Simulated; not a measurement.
# Bands by layer and vacuum level of bilayer AlClO, part 2 of 2

Aim: the bands that angle-resolved photoemission would see on bilayer AlClO, and the vacuum level.

DFT, LDA, plane-wave PAW, default files, scalar-relativistic.

So far, gap on the k-mesh (eV): step 2 (the crystal that the slab is cut from) 3.29.

### 4. Bands by layer (continued)

Shapes are the site's partial DOS without matrix elements, which overweights lines from ligand s bands. Emission peaks, by row:

```tsv
line	energy (eV)	height (%)
Cl K-beta	-0.6408	100
Cl K-beta, E along x	-1.741	98.25
Cl K-beta, E along y	-0.5908	158.3
Cl K-beta, E along z	-0.6408	112
Cl L2,3	-13.34	100
Al K-beta	-17.24	65.46
Al K-beta	-13.39	54.09
Al K-beta	-3.991	100
Al K-beta	-2.041	58.54
Al K-beta, E along x	-17.24	58
Al K-beta, E along x	-13.29	76.72
Al K-beta, E along x	-4.291	120.7
Al K-beta, E along x	-1.641	49.28
Al K-beta, E along y	-17.14	120.3
Al K-beta, E along y	-5.591	64.44
Al K-beta, E along y	-3.591	75.8
Al K-beta, E along y	-1.941	56.68
Al K-beta, E along z	-17.84	23.51
Al K-beta, E along z	-13.44	81.65
Al K-beta, E along z	-4.141	119.8
Al L2,3	-17.84	33.64
Al L2,3	-13.39	22.12
Al L2,3	-6.141	100
Al L2,3	-4.341	57.61
O K	-5.741	47.12
O K	-4.241	65
O K	-3.691	65.62
O K	-2.991	60.41
O K	-1.941	100
O K	-0.6908	64.85
O K, E along x	-6.241	26.75
O K, E along x	-4.391	70.27
O K, E along x	-1.891	151.8
O K, E along y	-5.741	105.1
O K, E along y	-3.591	58.14
O K, E along y	-2.941	65.47
O K, E along y	-1.941	85.35
O K, E along z	-3.641	84.63
O K, E along z	-1.841	63.63
O K, E along z	-0.5908	150.1
```

Recipe: projected DOS times atomic cross section and asymmetry factor (unpolarised light, 54.7° from the beam), occupied states only, Fermi edge at 300 K, a Lorentzian width of 0.05 eV growing by 0.05 eV per eV of binding energy, and a resolution of 0.15 eV. Each atom is damped by exp[−depth/(λ cos θ)], θ = 60° from the normal, λ from the universal curve. Curves are cut 10 eV under the photon energy, above any shell that the free atom's threshold puts out of reach, or at the lower edge of the window: 11.2 eV at 21.2 eV, 20.1 eV at 60 eV, 20.1 eV at 100 eV, 20.1 eV at 1486.7 eV and 20.1 eV at 5414.7 eV. Matrix elements of the solid and inelastic losses aren't modelled, nor non-dipole terms, which matter above 3 keV.

How the area divides among the shells (%):

```tsv
shell	21.2 eV	60 eV	100 eV	1486.7 eV	5414.7 eV
Cl 3s	0.0	7.7	9.7	35.3	56.4
Cl 3p	53.4	20.3	32.7	32.3	16.4
Al 3s	0.2	0.9	0.9	3.1	4.1
Al 3p	0.2	1.5	1.6	0.8	0.3
O 2s	0.0	8.8	12.4	23.5	21.5
O 2p	46.2	60.8	42.7	5.0	1.3
```

Cross sections used, in Mb an electron:

```tsv
shell	21.2 eV	60 eV	100 eV	1486.7 eV	5414.7 eV
Cl 3s	-	0.20	0.13	0.0012	5.8e-5
Cl 3p	2.7	0.18	0.15	3.8e-4	5.6e-6
Al 3s	0.15	0.11	0.053	3.5e-4	1.3e-5
Al 3p	0.070	0.084	0.040	4.0e-5	4.4e-7
O 2s	-	0.41	0.26	9.4e-4	2.4e-5
O 2p	2.7	0.89	0.29	6.3e-5	4.6e-7
```

Regions along c: top from 17.0 to 23.4 Å, middle from 11.3 to 16.0 Å.

States with weight above 0.08 nearest the zero at X of the zone, within the window kept, -5.9 to 6.5 eV (levels that the program groups as degenerate share a row):

```tsv
E (eV)	weight, total	weight, top	weight, middle
-4.36	2.00	0.66	0.44
-4.25	2.00	0.43	0.43
-4.21	2.00	0.47	0.06
-4.21	2.00	0.53	0.05
-2.07	2.00	0.46	0.55
-1.69	2.00	0.56	0.41
-0.73	2.00	0.59	0.44
-0.46	2.00	0.41	0.81
-0.32	2.00	0.01	1.96
-0.18	2.00	0.99	0.00
```

States with weight above 0.08 nearest the zero at Γ of the zone, within the window kept, -5.9 to 6.5 eV (levels that the program groups as degenerate share a row):

```tsv
E (eV)	weight, total	weight, top	weight, middle
-1.43	1.00	0.36	0.17
-1.18	1.00	0.23	0.52
-0.94	1.00	0.28	0.03
-0.90	1.00	0.21	0.17
-0.86	1.00	0.01	0.94
-0.59	1.00	0.29	0.24
-0.34	1.00	0.48	0.04
-0.33	1.00	0.49	0.01
-0.05	1.00	0.02	0.92
-0.03	1.00	0.21	0.40
```

States with weight above 0.08 nearest the zero at Y of the zone, within the window kept, -5.9 to 6.5 eV (levels that the program groups as degenerate share a row):

```tsv
E (eV)	weight, total	weight, top	weight, middle
-3.41	2.00	0.31	0.88
-3.09	2.00	0.61	0.29
-2.99	2.00	0.72	0.14
-2.98	2.00	0.27	0.07
-2.07	2.00	0.52	0.79
-1.48	2.00	0.07	1.82
-1.38	2.00	0.62	0.57
-1.36	2.00	0.94	0.01
-0.72	2.00	0.63	0.32
-0.28	2.00	0.32	1.06
```

States with weight above 0.08 nearest the zero at S of the zone, within the window kept, -5.9 to 6.5 eV (levels that the program groups as degenerate share a row):

```tsv
E (eV)	weight, total	weight, top	weight, middle
-3.62	2.00	0.22	1.46
-3.42	2.00	0.43	0.60
-3.37	2.00	0.75	0.24
-3.29	2.00	0.54	0.29
-2.11	2.00	0.54	0.49
-1.87	2.00	0.49	0.46
-1.05	2.00	0.56	0.51
-0.99	2.00	0.44	0.63
-0.90	2.00	0.39	1.01
-0.67	2.00	0.63	0.37
```

The largest force component on a free atom is 0.080 eV/Å. The relaxation held a dispersion term that this run leaves out, so the two needn't agree; the term doesn't enter the levels.

### 5. A slab without images along the normal

Cutting the Coulomb interaction along the normal removes the images by another route.

File input.yaml:

```yaml
crystal:
  lattice:
    - [3.61, 0.0, 0.0]
    - [0.0, 3.62, 0.0]
    - [0.0, 0.0, 27.272]
  atoms:
    - { symbol: Cl, position: [0.5, 0.5, 0.7112121132] }
    - { symbol: Al, position: [0.0, 0.5, 0.6542661722] }
    - { symbol: O, position: [0.0, 0.0, 0.6394621405] }
    - { symbol: O, position: [0.5, 0.5, 0.6102856158] }
    - { symbol: Al, position: [0.5, 0.0, 0.5954831023] }
    - { symbol: Cl, position: [0.0, 0.0, 0.539024555] }
    - { symbol: Cl, position: [0.5, 0.5, 0.460975445] }
    - { symbol: Al, position: [0.0, 0.5, 0.4045168977] }
    - { symbol: O, position: [0.0, 0.0, 0.3897143842] }
    - { symbol: O, position: [0.5, 0.5, 0.3605378595] }
    - { symbol: Al, position: [0.5, 0.0, 0.3457338278] }
    - { symbol: Cl, position: [0.0, 0.0, 0.2887878868] }
  periodic: [true, true, false]
kpoints:
  mp_grid: { grid: [8, 8, 1] }
scf:
  occupations: { method: fermi_dirac, width: 0.02 }
  n_extra_bands: 12
hamiltonian:
  xc: lda
  pseudopotentials: { kind: paw }
output:
  forces: true
  write_potential: true
  volumetric_format: []
  dos:
    projected: true
    de: 0.05
    e_range: [-30, 12]
    method: { smearing: { sigma: 0.12, scheme: gaussian } }
```

The run is started by

```sh
> dft run input.yaml --threads 4 --pin off --max-ram 8192MiB --backend cpu --events-out ev --progress --plain --runs-dir out
```

It took 15 s on 4 threads of AMD EPYC 7B13 (Zen 3), shared host; peak memory 1.4 GiB.

This step gave:

```
free energy  : -8465.8661 eV
Fermi energy : -5.909 eV
```

The planar mean, electrostatic potential oscillates, so the rows of the table below give means over windows of 2 Å about each position, cut where the curve ends. Its maxima inside the range that stand out by 2 % of the span (Å: eV): 8.6: 0.913, 11.9: 0.710, 13.6: 6.06, 15.5: 0.752, 18.6: 0.904. Its minima: 7.9: -2.20, 10.2: -6.32, 12.4: -2.23, 14.8: -2.28, 17.0: -6.31, 19.3: -2.21.

From the valence-band maximum. Planar mean, electrostatic potential against z; means over each step:

z (Å), planar mean, electrostatic potential (eV) and a bar from the least value:
```
        0       7.97 ##############################
        2       7.97 ##############################
        4       7.97 ##############################
        6       7.69 #############################
        8       0.40 ############
       10      -4.65 
       12      -0.88 #########
       14       2.15 ################
       16      -2.39 #####
       18      -2.53 #####
       20       2.95 ##################
       22       7.94 ##############################
       24       7.97 ##############################
       26       7.97 ##############################
       28       7.97 ##############################
       30       7.97 ##############################
       32       7.97 ##############################
       34       7.97 ##############################
       36       7.97 ##############################
       38       7.97 ##############################
       40       7.97 ##############################
       42       7.97 ##############################
       44       7.97 ##############################
       46       7.97 ##############################
```

Side by side:

```tsv
quantity	this run	base run	difference
ionisation potential, upper face (eV)	7.968	7.9679	1.0e-4
upper vacuum level less the lowest empty level (Kohn–Sham affinity) (eV)	3.8927	3.8926	1.0e-4
gap on the k-mesh (eV)	4.0753	4.0753	-2.2e-5
```

The ionisation potential, upper vacuum level less the lowest empty level (Kohn–Sham affinity) and gap on the k-mesh move by 0.00 eV at most against the base run, so this change doesn't matter for them.

### 6. Summary of results

```
ionisation potential          : 7.97 eV
electron affinity (Kohn–Sham) : 3.89 eV
```

**Reading.** The valence top of bilayer AlClO lies 7.97 eV below the vacuum and the lowest empty level 3.89 eV. The gap on the path is indirect, from a point between Γ and Y to Γ. The scalar-relativistic gap is 0.79 eV wider than in the crystal as given, the usual direction, since the bands that disperse along the stacking narrow in few sheets; relaxation of the sheet may add to it. At 21.2 eV the valence spectrum has its highest listed peaks within 10.8 eV at 0.6 eV (Cl 3p), 1.4 eV (Cl 3p), 1.9 eV (Cl 3p), 3.0 eV (O 2p) and 3.6 eV (O 2p). At 1486.7 eV the valence spectrum has its highest listed peaks within 13 eV at 0.6 eV (Cl 3p), 1.4 eV (Cl 3p), 1.9 eV (Cl 3p), 3.0 eV (Cl 3p) and 3.6 eV (Cl 3p), and the deeper Cl 3s line at 13.3 eV is higher still. The shell named is the one with most of the intensity, cross sections included, not always the one with most states there. In the main run, from 1486.7 eV towards hard X-rays the Cl 3s share grows by 21 points, as its cross section falls more slowly with photon energy than those of the shells it gains on. With Coulomb interaction cut along the normal, the ionisation potential stays within 0.02 eV. The in-plane lattice is the parent's, not this functional's own, and band edges are sensitive to such strain. The affinity uses the Kohn–Sham gap, which is too small, so the true affinity is lower and the true ionisation potential usually higher.

[Logs are printed without paths, hosts, clocks, repeated set-up lines and the standing remarks that a program may print on its own settings, such as how far it seeks lower states.]

[Hosts, paths, dates, database ids (printed as entryN), source tags and the programs' standing remarks are cut or masked in the printed files.]

[Maps of the electrostatic potential energy from the program leave out the sawtooth potential of an applied field or a dipole correction, so their vacuum need not be flat; work functions include it.]
